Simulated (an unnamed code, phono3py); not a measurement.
## Te2Mo (P6_3/mmc): thermal conductivity with phono3py

Aim: with force constants in hand, see how mesh, solver, isotopes and boundaries change the conductivity of Te2Mo.

Program: the unnamed code and phono3py 4.10.0. Level of theory: DFT PBE, scalar-relativistic, plane waves, PAW, in the first sound run; inputs show where later runs differ. Results are calculated unless marked as measured.

Report form: the programs' logs are mostly left out.

## 1. Starting point

The structure is hexagonal, space group P6_3/mmc (No. 194). Conventional cell: a = 3.557 Å, b = 3.557 Å, c = 15.342 Å, α = 90.00°, β = 90.00°, γ = 120.00°. Nearest to Te lie 3 Mo at 2.74 Å. Nearest to Mo lie 6 Te at 2.74 Å. Farther neighbours and most contacts between anions are not listed.

## 2. Where the constants come from

Input file input.yaml:

```yaml
crystal:
  lattice:
    - [3.5566489899, 0.0, 0.0]
    - [-1.778324495, 3.0801483776, 0.0]
    - [0.0, 0.0, 15.3419746616]
  atoms:
    - { symbol: Te, position: [0.3333333333, 0.6666666667, 0.6321463611] }
    - { symbol: Te, position: [0.6666666667, 0.3333333333, 0.1321463611] }
    - { symbol: Te, position: [0.3333333333, 0.6666666667, 0.8678536389] }
    - { symbol: Te, position: [0.6666666667, 0.3333333333, 0.3678536389] }
    - { symbol: Mo, position: [0.3333333333, 0.6666666667, 0.25] }
    - { symbol: Mo, position: [0.6666666667, 0.3333333333, 0.75] }
kpoints:
  mp_grid: { grid: [8, 8, 2] }
hamiltonian:
  xc: pbe
scf:
  occupations: { method: fixed }
output:
  eigenvalues: true
phonons:
  method: fd
  dielectric: true
  supercell: [4, 4, 1]
  temperatures: { t_max: 1000, t_step: 50 }
  qpath:
    path:
      - [[0.0, 0.0, 0.0], [0.5, 0.0, 0.0], [0.33333333, 0.33333333, 0.0], [0.0, 0.0, 0.0], [0.0, 0.0, 0.5], [0.5, 0.0, 0.5], [0.33333333, 0.33333333, 0.5], [0.0, 0.0, 0.5]]
      - [[0.5, 0.0, 0.5], [0.5, 0.0, 0.0]]
      - [[0.33333333, 0.33333333, 0.0], [0.33333333, 0.33333333, 0.5]]
    npoints: 10
  third_order: { supercell: [4, 4, 1], pair_cutoff: 5.222 }
  lattice_thermal_conductivity:
    qmesh: [17, 17, 3]
    temperatures: [100.0, 150.0, 200.0, 300.0, 400.0, 500.0, 600.0, 800.0]
    isotope_mass_variance:
      - { species: Mo, variance: 0.0005977 }
      - { species: Te, variance: 0.0002839 }
```

The run is started by

```
$ dft run input.yaml --threads 18 --pin off --max-ram 92160MiB --backend cuda --events-out ev --progress --plain --runs-dir out
```

The job ended after 17 min (1 × NVIDIA GB200 with 18 threads of Arm Neoverse V2, shared host; peak memory 9.1 GiB).

This step gave:

```yaml
highest_frequency: 283.5 cm⁻¹
kappa_at_300_k_relaxation_time: 21.62 W/m/K
kappa_at_300_k_full_solution: 23.77 W/m/K
dipole_term: run
third_order_blocks: 1530
```

## 3. Relaxation-time solution

The base run: each mode relaxes on its own with natural isotopes, and rates are split into normal and umklapp parts.

This step: DFT PBE, scalar-relativistic, plane waves, PAW; phono3py on the unnamed code's force constants (phono3py 4.10.0).

Input file phono3py.yaml:

```yaml
phono3py:
  version: "4.10.0"
  frequency_unit_conversion_factor: 15.633302
  symmetry_tolerance: 1.00000e-05

physical_unit:
  atomic_mass: "AMU"
  length: "angstrom"

space_group:
  type: "P6_3/mmc"
  number: 194
  Hall_symbol: "-P 6c 2c"

primitive_matrix:
- [  1.000000000000000,  0.000000000000000,  0.000000000000000 ]
- [  0.000000000000000,  1.000000000000000,  0.000000000000000 ]
- [  0.000000000000000,  0.000000000000000,  1.000000000000000 ]

supercell_matrix:
- [   4,   0,   0 ]
- [   0,   4,   0 ]
- [   0,   0,   1 ]

# [primitive_cell block left out]
unit_cell:
  lattice:
  - [     3.556648989901349,     0.000000000028868,     0.000000000000000 ] # a
  - [    -1.778324494975674,     3.080148377584398,     0.000000000000000 ] # b
  - [     0.000000000000000,     0.000000000000000,    15.341974661600000 ] # c
  points:
  - symbol: Te # 1
    coordinates: [  0.333333333333333,  0.666666666666667,  0.632146361100000 ]
    mass: 127.600000
    reduced_to: 1
  - symbol: Te # 2
    coordinates: [  0.666666666666667,  0.333333333333333,  0.132146361100000 ]
    mass: 127.600000
    reduced_to: 2
  - symbol: Te # 3
    coordinates: [  0.333333333333333,  0.666666666666667,  0.867853638900000 ]
    mass: 127.600000
    reduced_to: 3
  - symbol: Te # 4
    coordinates: [  0.666666666666667,  0.333333333333333,  0.367853638900000 ]
    mass: 127.600000
    reduced_to: 4
  - symbol: Mo # 5
    coordinates: [  0.333333333333333,  0.666666666666667,  0.250000000000000 ]
    mass: 95.950000
    reduced_to: 5
  - symbol: Mo # 6
    coordinates: [  0.666666666666667,  0.333333333333333,  0.750000000000000 ]
    mass: 95.950000
    reduced_to: 6

# [supercell block left out]
phonon_supercell_matrix:
- [   4,   0,   0 ]
- [   0,   4,   0 ]
- [   0,   0,   1 ]

# [phonon_primitive_cell block left out]
# [phonon_supercell block left out]
nac:
  born_effective_charge:
  - # 1 (Te)
    - [  1.593766781241080,  0.000000000000000,  0.000000000000000 ]
    - [  0.000000000000000,  1.593766781241080,  0.000000000000000 ]
    - [  0.000000000000000,  0.000000000000000,  0.495412157927283 ]
  - # 2 (Te)
    - [  1.593766781241080,  0.000000000000000,  0.000000000000000 ]
    - [  0.000000000000000,  1.593766781241080,  0.000000000000000 ]
    - [  0.000000000000000,  0.000000000000000,  0.495412157927283 ]
  - # 3 (Te)
    - [  1.593766781241080,  0.000000000000000,  0.000000000000000 ]
    - [  0.000000000000000,  1.593766781241080,  0.000000000000000 ]
    - [  0.000000000000000,  0.000000000000000,  0.495412157927283 ]
  - # 4 (Te)
    - [  1.593766781241080,  0.000000000000000,  0.000000000000000 ]
    - [  0.000000000000000,  1.593766781241080,  0.000000000000000 ]
    - [  0.000000000000000,  0.000000000000000,  0.495412157927283 ]
  - # 5 (Mo)
    - [ -3.187533562482160,  0.000000000000000,  0.000000000000000 ]
    - [  0.000000000000000, -3.187533562482161,  0.000000000000000 ]
    - [  0.000000000000000,  0.000000000000000, -0.990824315854567 ]
  - # 6 (Mo)
    - [ -3.187533562482161,  0.000000000000000,  0.000000000000000 ]
    - [  0.000000000000000, -3.187533562482160,  0.000000000000000 ]
    - [  0.000000000000000,  0.000000000000000, -0.990824315854567 ]
  dielectric_constant:
    - [ 18.296303309025134, -0.000000000000002,  0.000000000000000 ]
    - [ -0.000000000000002, 18.296303309025134,  0.000000000000000 ]
    - [  0.000000000000000,  0.000000000000000,  6.338478002222574 ]
  unit_conversion_factor: 14.399645
```

The run is started by

```
$ phono3py phono3py.yaml --mesh 17 17 3 --br --isotope --nu --ts 100 150 200 300 400 500 600 800
```

Wall time 17 s (8 threads of Intel Xeon at 2.70GHz, shared host); peak memory 0.1 GiB; 2 min of CPU time.

Numbers from this step:

```yaml
kappa_at_300_k: 21.63 W/m/K
kappa_xx_yy_zz_at_300_k: 32.08, 32.08, 0.7329 W/m/K
normal_share_of_three_phonon_scattering_at_300_k: 0.539
```

W/m/K. Kappa, by row:

| T (K) | xx | yy | zz | yz | xz | xy |
| --- | --- | --- | --- | --- | --- | --- |
| 100 | 100.8 | 100.8 | 2.238 | 0 | 0 | 0 |
| 150 | 64.89 | 64.89 | 1.474 | 0 | 0 | 0 |
| 200 | 48.2 | 48.2 | 1.101 | 0 | 0 | 0 |
| 300 | 32.08 | 32.08 | 0.7329 | 0 | 0 | 0 |
| 400 | 24.13 | 24.13 | 0.5498 | 0 | 0 | 0 |
| 500 | 19.36 | 19.36 | 0.4401 | 0 | 0 | 0 |
| 600 | 16.18 | 16.18 | 0.367 | 0 | 0 | 0 |
| 800 | 12.18 | 12.18 | 0.2755 | 0 | 0 | 0 |

Lattice thermal conductivity against temperature:

| temperature (K) | xx (W/m/K) | zz (W/m/K) |
| --- | --- | --- |
| 100 | 101 | 2.24 |
| 150 | 64.9 | 1.47 |
| 200 | 48.2 | 1.10 |
| 300 | 32.1 | 0.733 |
| 400 | 24.1 | 0.550 |
| 500 | 19.4 | 0.440 |
| 600 | 16.2 | 0.367 |
| 800 | 12.2 | 0.276 |

Table of mean scattering rate at 300 K by frequency:

| frequency (THz) | normal (1/ps) | umklapp (1/ps) |
| --- | --- | --- |
| 0.18 | 0.00175 | 7.7e-4 |
| 0.53 | 0.00453 | 0.00147 |
| 0.89 | 0.01 | 0.00472 |
| 1.24 | 0.0118 | 0.00566 |
| 1.59 | 0.0137 | 0.0084 |
| 1.95 | 0.0162 | 0.012 |
| 2.30 | 0.0208 | 0.02 |
| 2.66 | 0.036 | 0.0358 |
| 3.01 | 0.0326 | 0.0346 |
| 3.37 | 0.134 | 0.0529 |
| 3.72 | 0.0638 | 0.0468 |
| 4.08 | 0.0352 | 0.0415 |
| 4.43 | 0.0463 | 0.0599 |
| 4.78 | 0.0768 | 0.0563 |
| 5.14 | 0.0832 | 0.0238 |
| 5.49 | - | - |
| 5.85 | - | - |
| 6.20 | - | - |
| 6.56 | 0.128 | 0.193 |
| 6.91 | 0.147 | 0.122 |
| 7.27 | 0.146 | 0.114 |
| 7.62 | 0.0947 | 0.0982 |
| 7.97 | 0.0972 | 0.0278 |
| 8.33 | 0.124 | 0.035 |

The base value at 300 K is 21.6 W/(m K).

The lattice thermal conductivity is 32.1 W/m/K at 300 K (xx), going as T^-1.0 above 200 K; 0.733 W/m/K at 300 K (zz), going as T^-1.0 above 200 K.

## 4. Two programs, one set of constants

This step: DFT PBE, scalar-relativistic, plane waves, PAW (unnamed code).

The unnamed code's figure includes its coherence part. Comparison, by row:

| T (K) | unnamed-code RTA (W/m/K) | phono3py RTA (W/m/K) | difference (%) |
| --- | --- | --- | --- |
| 100 | 67.83 | 67.95 | 0.17 |
| 150 | 43.72 | 43.75 | 0.07 |
| 200 | 32.48 | 32.5 | 0.05 |
| 300 | 21.62 | 21.63 | 0.03 |
| 400 | 16.27 | 16.27 | 0.02 |
| 500 | 13.06 | 13.05 | -0.05 |
| 600 | 10.92 | 10.91 | -0.08 |
| 800 | 8.23 | 8.212 | -0.22 |

## 5. Without isotopes, third order supercell 4×4×1, supercell 4×4×1

Leaving out the isotope term shows how much the natural mass disorder scatters.

This step: DFT PBE, scalar-relativistic, plane waves, PAW; phono3py on the unnamed code's force constants (phono3py 4.10.0).

phono3py.yaml is that of step 3.

The run is started by

```
$ phono3py phono3py.yaml --mesh 17 17 3 --br --ts 100 150 200 300 400 500 600 800
```

Elapsed: 17 s, on 8 threads; peak memory 0.1 GiB.

Numbers from this step:

```yaml
kappa_at_300_k: 22.68 W/m/K
kappa_xx_yy_zz_at_300_k: 33.65, 33.65, 0.7415 W/m/K
```

W/m/K. Kappa, by row:

| T (K) | xx | yy | zz | yz | xz | xy |
| --- | --- | --- | --- | --- | --- | --- |
| 100 | 114.1 | 114.1 | 2.297 | 0 | 0 | 0 |
| 150 | 70.72 | 70.72 | 1.502 | 0 | 0 | 0 |
| 200 | 51.55 | 51.55 | 1.118 | 0 | 0 | 0 |
| 300 | 33.65 | 33.65 | 0.7415 | 0 | 0 | 0 |
| 400 | 25.04 | 25.04 | 0.5551 | 0 | 0 | 0 |
| 500 | 19.96 | 19.96 | 0.4437 | 0 | 0 | 0 |
| 600 | 16.6 | 16.6 | 0.3695 | 0 | 0 | 0 |
| 800 | 12.43 | 12.43 | 0.277 | 0 | 0 | 0 |

κ at 300 K goes from 21.6 in the base run to 22.7 W/(m K).

## 6. Another q-mesh, third order supercell 4×4×1, supercell 4×4×1

The q-mesh of the transport sums changes, with the same scattering terms.

phono3py.yaml is that of step 5.

The run is started by

```
$ phono3py phono3py.yaml --mesh 5 5 1 --br --isotope --ts 100 300 600
```

It took 1.2 s on 8 threads; peak memory 0.1 GiB; 1.5 s of CPU time.

This step gave:

```
κ at 300 K            : 10.46 W/m/K
κ xx, yy, zz at 300 K : 15.69, 15.69, 0 W/m/K
```

W/m/K. Kappa, by row:

| T (K) | xx | yy | zz | yz | xz | xy |
| --- | --- | --- | --- | --- | --- | --- |
| 100 | 50.29 | 50.29 | 0 | 0 | 0 | 0 |
| 300 | 15.69 | 15.69 | 0 | 0 | 0 | 0 |
| 600 | 7.956 | 7.956 | 0 | 0 | 0 | 0 |

This mesh is too coarse for the transport sums: κ at 300 K comes out at 10.5 against 21.6 W/(m K) in the base run.

## 7. Another q-mesh, third order supercell 4×4×1, supercell 4×4×1 (run 2)

phono3py.yaml is that of step 6.

The run is started by

```
$ phono3py phono3py.yaml --mesh 7 7 1 --br --isotope --ts 100 300 600
```

It took 1.2 s on 8 threads; peak memory 0.1 GiB; 2 s of CPU time.

This mesh is too coarse for the transport sums: κ at 300 K comes out at 15.2 against 21.6 W/(m K) in the base run.

## 8. Another q-mesh, third order supercell 4×4×1, supercell 4×4×1 (run 3)

phono3py.yaml is that of step 7.

The run is started by

```
$ phono3py phono3py.yaml --mesh 11 11 3 --br --isotope --ts 100 300 600
```

It took 4.2 s on 8 threads; peak memory 0.1 GiB; 23 s of CPU time.

κ at 300 K goes from 21.6 in the base run to 21.3 W/(m K).

## 9. Another q-mesh, third order supercell 4×4×1, supercell 4×4×1 (run 4)

phono3py.yaml is that of step 8.

The run is started by

```
$ phono3py phono3py.yaml --mesh 15 15 3 --br --isotope --ts 100 300 600
```

Run time: 13 s. Hardware: 8 threads; peak memory 0.1 GiB.

κ at 300 K goes from 21.6 in the base run to 21.0 W/(m K).

## 10. Another q-mesh, third order supercell 4×4×1, supercell 4×4×1 (run 5)

phono3py.yaml is that of step 9.

The run is started by

```
$ phono3py phono3py.yaml --mesh 19 19 5 --br --isotope --ts 100 300 600
```

Elapsed: 60 s, on 8 threads; peak memory 0.12 GiB.

κ at 300 K goes from 21.6 in the base run to 21.3 W/(m K).

## 11. Another q-mesh, third order supercell 4×4×1, supercell 4×4×1 (run 6)

phono3py.yaml is that of step 10.

The run is started by

```
$ phono3py phono3py.yaml --mesh 23 23 5 --br --isotope --ts 100 300 600
```

Wall time 96 s (8 threads); peak memory 0.13 GiB.

W/m/K. Kappa, by row:

| T (K) | xx | yy | zz | yz | xz | xy |
| --- | --- | --- | --- | --- | --- | --- |
| 100 | 108.5 | 108.5 | 2.152 | 0 | 0 | 0 |
| 300 | 34.25 | 34.25 | 0.7 | 0 | 0 | 0 |
| 600 | 17.24 | 17.24 | 0.3503 | 0 | 0 | 0 |

κ at 300 K goes from 21.6 in the base run to 23.1 W/(m K).

## 12. Another q-mesh, third order supercell 4×4×1, supercell 4×4×1 (run 7)

phono3py.yaml is that of step 11.

The run is started by

```
$ phono3py phono3py.yaml --mesh 29 29 7 --br --isotope --ts 100 300 600
```

It took 7.4 min on 8 threads; peak memory 0.18 GiB.

κ at 300 K goes from 21.6 in the base run to 23.6 W/(m K).

## 13. Mesh convergence

This step: DFT PBE, scalar-relativistic, plane waves, PAW (phono3py 4.10.0).

Series, by row:

| q mesh | kappa at 100 K (W/m/K) | kappa at 300 K (W/m/K) | kappa at 600 K (W/m/K) | seconds |
| --- | --- | --- | --- | --- |
| 5x5x1 | 33.53 | 10.46 | 5.304 | 1.17 |
| 7x7x1 | 47.77 | 15.25 | 7.72 | 1.19 |
| 11x11x3 | 65.3 | 21.34 | 10.8 | 4.17 |
| 15x15x3 | 66.06 | 20.95 | 10.55 | 13.3 |
| 19x19x5 | 66.81 | 21.27 | 10.72 | 60.31 |
| 23x23x5 | 73.05 | 23.07 | 11.61 | 96.47 |
| 29x29x7 | 75.71 | 23.58 | 11.84 | 441.8 |

## 14. Boundary scattering, third order supercell 4×4×1, supercell 4×4×1

A boundary term v/L is added to each rate, a simple model of grains or a thin sample.

This step: DFT PBE, scalar-relativistic, plane waves, PAW; phono3py on the unnamed code's force constants (phono3py 4.10.0).

phono3py.yaml is that of step 12.

The run is started by

```
$ phono3py phono3py.yaml --mesh 17 17 3 --br --isotope --boundary-mfp 0.1 --ts 100 150 200 300 400 500 600 800
```

Run time: 15 s. Hardware: 8 threads; peak memory 0.1 GiB; 1.7 min of CPU time.

Numbers from this step:

- κ at 300 K: 8.453 W/m/K
- κ xx, yy, zz at 300 K: 12.62, 12.62, 0.1138 W/m/K

W/m/K. Kappa, by row:

| T (K) | xx | yy | zz | yz | xz | xy |
| --- | --- | --- | --- | --- | --- | --- |
| 100 | 19.1 | 19.1 | 0.1553 | 0 | 0 | 0 |
| 150 | 17.01 | 17.01 | 0.1415 | 0 | 0 | 0 |
| 200 | 15.22 | 15.22 | 0.1302 | 0 | 0 | 0 |
| 300 | 12.62 | 12.62 | 0.1138 | 0 | 0 | 0 |
| 400 | 10.86 | 10.86 | 0.1025 | 0 | 0 | 0 |
| 500 | 9.567 | 9.567 | 0.09394 | 0 | 0 | 0 |
| 600 | 8.578 | 8.578 | 0.08721 | 0 | 0 | 0 |
| 800 | 7.147 | 7.147 | 0.07708 | 0 | 0 | 0 |

κ at 300 K goes from 21.6 in the base run to 8.45 W/(m K).

## 15. Boundary scattering, third order supercell 4×4×1, supercell 4×4×1 (run 2)

phono3py.yaml is that of step 14.

The run is started by

```
$ phono3py phono3py.yaml --mesh 17 17 3 --br --isotope --boundary-mfp 0.3 --ts 100 150 200 300 400 500 600 800
```

Wall time 13 s (8 threads); peak memory 0.1 GiB.

Numbers from this step:

```yaml
kappa_at_300_k: 12.99 W/m/K
kappa_xx_yy_zz_at_300_k: 19.38, 19.38, 0.216 W/m/K
```

κ at 300 K goes from 21.6 in the base run to 13.0 W/(m K).

## 16. Direct solution of the linearised equation, third order supercell 4×4×1, supercell 4×4×1

Solving the linearised equation directly keeps the heat that normal processes pass on between modes; it is dearer, so the mesh may be smaller.

phono3py.yaml is that of step 15.

The run is started by

```
$ phono3py phono3py.yaml --mesh 17 17 3 --lbte --isotope --ts 100 300 600
```

Wall time 3.7 min (8 threads); peak memory 0.51 GiB; 5.3 min of CPU time.

Numbers from this step:

* κ at 300 K: 23.85 W/m/K
* κ xx, yy, zz at 300 K: 35.54, 35.54, 0.4781 W/m/K

W/m/K. Kappa, by row:

| T (K) | xx | yy | zz | yz | xz | xy | RTA mean |
| --- | --- | --- | --- | --- | --- | --- | --- |
| 100 | 112.9 | 112.9 | 1.455 | 0 | 0 | 0 | 67.92 |
| 300 | 35.54 | 35.54 | 0.4781 | 0 | 0 | 0 | 21.63 |
| 600 | 17.98 | 17.98 | 0.2399 | 0 | 0 | 0 | 10.91 |

κ at 300 K goes from 21.6 in the base run to 23.9 W/(m K).

## 17. Adding coherences, third order supercell 4×4×1, supercell 4×4×1

Close branches can carry heat by tunnelling between them, which the particle picture leaves out.

phono3py.yaml is that of step 16.

The run is started by

```
$ phono3py phono3py.yaml --mesh 17 17 3 --br --isotope --tt smm19 --ts 100 150 200 300 400 500 600 800
```

It took 14 s on 8 threads; peak memory 0.11 GiB.

Numbers from this step:

```
κ at 300 K            : 21.64 W/m/K
κ xx, yy, zz at 300 K : 32.09, 32.09, 0.7404 W/m/K
```

W/m/K. Kappa, by row:

| T (K) | xx | yy | zz | yz | xz | xy | intra mean | inter mean |
| --- | --- | --- | --- | --- | --- | --- | --- | --- |
| 100 | 100.8 | 100.8 | 2.242 | 0 | 0 | 0 | 67.92 | 0.0053 |
| 150 | 64.9 | 64.9 | 1.478 | 0 | 0 | 0 | 43.75 | 0.008042 |
| 200 | 48.21 | 48.21 | 1.107 | 0 | 0 | 0 | 32.5 | 0.01005 |
| 300 | 32.09 | 32.09 | 0.7404 | 0 | 0 | 0 | 21.63 | 0.01307 |
| 400 | 24.14 | 24.14 | 0.5591 | 0 | 0 | 0 | 16.27 | 0.01551 |
| 500 | 19.38 | 19.38 | 0.4511 | 0 | 0 | 0 | 13.05 | 0.01765 |
| 600 | 16.2 | 16.2 | 0.3797 | 0 | 0 | 0 | 10.91 | 0.0196 |
| 800 | 12.21 | 12.21 | 0.2915 | 0 | 0 | 0 | 8.212 | 0.02316 |

κ at 300 K goes from 21.6 in the base run to 21.6 W/(m K).

## 18. Gaussian smearing, third order supercell 4×4×1, supercell 4×4×1

A Gaussian replaces the tetrahedron method for energy conservation; its width must match the mesh.

phono3py.yaml is that of step 17.

The run is started by

```
$ phono3py phono3py.yaml --mesh 17 17 3 --br --isotope --sigma 0.03 --ts 100 300 600
```

The job ended after 18 s (8 threads; peak memory 0.1 GiB; 2.2 min of CPU time).

Numbers from this step:

| Property | Result |
| --- | --- |
| κ at 300 K | 22.12 W/m/K |
| κ xx, yy, zz at 300 K | 32.93, 32.93, 0.4987 W/m/K |

W/m/K. Kappa, by row:

| T (K) | xx | yy | zz | yz | xz | xy |
| --- | --- | --- | --- | --- | --- | --- |
| 100 | 99.59 | 99.59 | 1.514 | 0 | 0 | 0 |
| 300 | 32.93 | 32.93 | 0.4987 | 0 | 0 | 0 |
| 600 | 16.77 | 16.77 | 0.2506 | 0 | 0 | 0 |

With a width of 0.03 THz κ at 300 K is 22.1 W/(m K), +2.3 % from the tetrahedron value.

For the κ at 300 K, step 3 gave 21.6 W/m/K; this run, with delta function Gaussian and sigma 0.03 THz, gives 22.1 W/m/K (+2 %).

## 19. Gaussian smearing, third order supercell 4×4×1, supercell 4×4×1 (run 2)

phono3py.yaml is that of step 18.

The run is started by

```
$ phono3py phono3py.yaml --mesh 17 17 3 --br --isotope --sigma 0.05 --ts 100 300 600
```

Elapsed: 15 s, on 8 threads; peak memory 0.1 GiB.

Numbers from this step:

```yaml
kappa_at_300_k: 21.31 W/m/K
kappa_xx_yy_zz_at_300_k: 31.74, 31.74, 0.4444 W/m/K
```

With a width of 0.05 THz κ at 300 K is 21.3 W/(m K), -1.5 % from the tetrahedron value.

For the κ at 300 K, step 18 gave 22.1 W/m/K; this run, with sigma 0.05 THz, gives 21.3 W/m/K (-4 %).

## 20. Two-phonon phase space, third order supercell 4×4×1, supercell 4×4×1

The two-phonon density of states counts the channels open to a mode, without matrix elements.

phono3py.yaml is that of step 19.

The run is started by

```
$ phono3py phono3py.yaml --mesh 23 23 5 --jdos --gp 0 --num-freq-points 80
```

The job ended after 1.7 s (8 threads; peak memory 0.13 GiB; 3.5 s of CPU time).

Table of joint density of states at Gamma by frequency; read off at these points:

| frequency (THz) | absorption class (1/THz) | decay class (1/THz) |
| --- | --- | --- |
| 0.00 | 0 | 0 |
| 0.22 | 124 | 0.0205 |
| 0.65 | 51.7 | 0.735 |
| 0.86 | 82.0 | 1.08 |
| 1.08 | 59.4 | 1.32 |
| 1.73 | 38.7 | 1.83 |
| 2.38 | 73.0 | 2.45 |
| 3.03 | 49.8 | 3.23 |
| 3.24 | 62.0 | 3.60 |
| 3.46 | 32.3 | 3.99 |
| 4.11 | 31.5 | 9.60 |
| 4.32 | 59.4 | 11.8 |
| 4.76 | 26.7 | 14.8 |
| 5.41 | 21.5 | 15.9 |
| 5.84 | 11.6 | 27.5 |
| 6.49 | 7.51 | 29.1 |
| 7.14 | 2.39 | 33.2 |
| 7.57 | 1.84 | 37.5 |
| 8.22 | 0.523 | 24.6 |
| 8.86 | 0 | 53.3 |
| 9.51 | 0 | 48.5 |
| 9.95 | 0 | 28.1 |
| 10.59 | 0 | 60.2 |
| 11.24 | 0 | 22.8 |
| 11.68 | 0 | 54.8 |
| 12.32 | 0 | 5.24 |
| 12.97 | 0 | 4.86 |
| 13.62 | 0 | 3.99 |
| 14.05 | 0 | 12.4 |
| 14.70 | 0 | 24.0 |
| 15.35 | 0 | 7.09 |
| 16.00 | 0 | 1.13 |
| 16.43 | 0 | 0.931 |
| 17.08 | 0 | 0 |

Distinct peaks of the joint density of states at Gamma (absorption class) stand at 0.22, 0.86, 2.38, 3.24 and 4.32 THz; the one at 0.22 THz is strongest.

## 21. Without the dipole term, third order supercell 4×4×1, supercell 4×4×1

Dropping the dipole term tests how much its part of the interpolation matters for κ.

phono3py.yaml is that of step 20.

The run is started by

```
$ phono3py phono3py.yaml --mesh 17 17 3 --br --isotope --nonac --ts 100 300 600
```

The job ended after 16 s (8 threads; peak memory 0.1 GiB).

This step gave:

| Quantity | Value |
| --- | --- |
| κ at 300 K | 20.61 W/m/K |
| κ xx, yy, zz at 300 K | 30.54, 30.54, 0.75 W/m/K |

W/m/K. Kappa, by row:

| T (K) | xx | yy | zz | yz | xz | xy |
| --- | --- | --- | --- | --- | --- | --- |
| 100 | 95.57 | 95.57 | 2.285 | 0 | 0 | 0 |
| 300 | 30.54 | 30.54 | 0.75 | 0 | 0 | 0 |
| 600 | 15.4 | 15.4 | 0.3754 | 0 | 0 | 0 |

κ at 300 K goes from 21.6 to 20.6 W/(m K). Only the interpolation between the solved wavevectors changes, and the fewer these are, the more it matters.

[end of part 1 of 2]

[Logs are printed without paths, hosts, clocks, repeated set-up lines and the standing remarks that a program may print on its own settings, such as how far it seeks lower states.]

[Hosts, paths, dates, database ids (printed as entryN), source tags and the programs' standing remarks are cut or masked in the printed files.]

[A step with changed settings may run another functional than the one named; its input shows which.]

[Pressures of single members of a volume series are the stress at the run's cutoff; with an incomplete basis they can lie off −dE/dV of the same runs, and they are not shown converged.]
